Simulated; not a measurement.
A series of runs on WSe2 (P6_3/mmc).

The database entry behind the starting cell differs from later determinations by our own check (a about 0.2 % long), so it need not match the best structure at ambient conditions.

```xyz
6
Lattice="3.2900 0.0000 0.0000 -1.6450 2.8492 0.0000 0.0000 0.0000 12.9700" Properties=species:S:1:pos:R:3 pbc="T T T"
W     0.0000    1.8995    3.2425
W     1.6450    0.9497    9.7275
Se    0.0000    1.8995    8.0544
Se    1.6450    0.9497    1.5694
Se    0.0000    1.8995   11.4006
Se    1.6450    0.9497    4.9156
```

The cell and positions come from the Crystallography Open Database and are kept as given unless a step says otherwise. Spin-orbit coupling is left out unless a run names it.

Gaps on one mesh (6×6×2 mesh, 507 empty bands, screening to 150 eV, PAW set soft_1 files) as the start is changed. Program: an electronic-structure code.

```
                         run  exact-exchange fraction  start gap (eV)  G0W0 gap (eV)
                         PBE                        0           0.976          1.276
PBE with 10 % exact exchange                      0.1           1.413          1.403
PBE with 60 % exact exchange                      0.6           3.792          1.974
PBE with 75 % exact exchange                     0.75           4.562          2.132
PBE with 90 % exact exchange                      0.9           5.355          2.286
```

Q: Fit the last column against the exact-exchange fraction by a straight line and predict the withheld run, PBE with 20 % exact exchange (exact-exchange fraction = 0.2). How good is the prediction?

Least squares: the means are x = 0.47 and y = 1.814 eV; Σ(x − x̄)(y − ȳ) = 0.7178 and Σ(x − x̄)² = 0.638, so the slope is 1.125.

G0W0: 1.286 +1.1251 x eV, with an r.m.s. residual of 0.010 eV. It predicts 1.511 eV; the run gave 1.525 eV, a miss of +0.014 eV, 1 % of the range of the series. The prediction is good.

The start's gap rises by 4.85 eV per unit and the G0W0 gap by 1.13 eV, 23 % of it: G0W0 removes part of the dependence on its start, not all.

Limits: not at the basis limit; no spin-orbit coupling; coarse k mesh.

Measured cost of this study's runs, whether or not they are used above (G0W0, WSe2, 6 atoms, k-mesh 6×6×2, cutoff 420 eV, 507 empty bands, screening cutoff 150 eV, contour deformation), all on 1 × NVIDIA H100 80GB HBM3 (shared by up to 6 runs) with 3 threads of AMD EPYC 7R13 (Zen 3), shared host:

| level | runs | wall time |
| --- | --- | --- |
| PBE | 1 | 49 s |
| PBEh | 5 | 83 to 99 s each |

[Paths, hosts, dates, memory and timing lines, banners, echoed tables and standing remarks are left out of the program output.]

[Logs are printed without paths, hosts, clocks, repeated set-up lines and the standing remarks that a program may print on its own settings, such as how far it seeks lower states.]

[Runs of the session that timed out or met a known fault of the program may be left out.]

[Cells called generated may have been cut or substituted from an entry of the Crystallography Open Database or the Materials Project.]

[Hosts, paths, dates, database ids (printed as entryN), source tags and the programs' standing remarks are cut or masked in the printed files.]
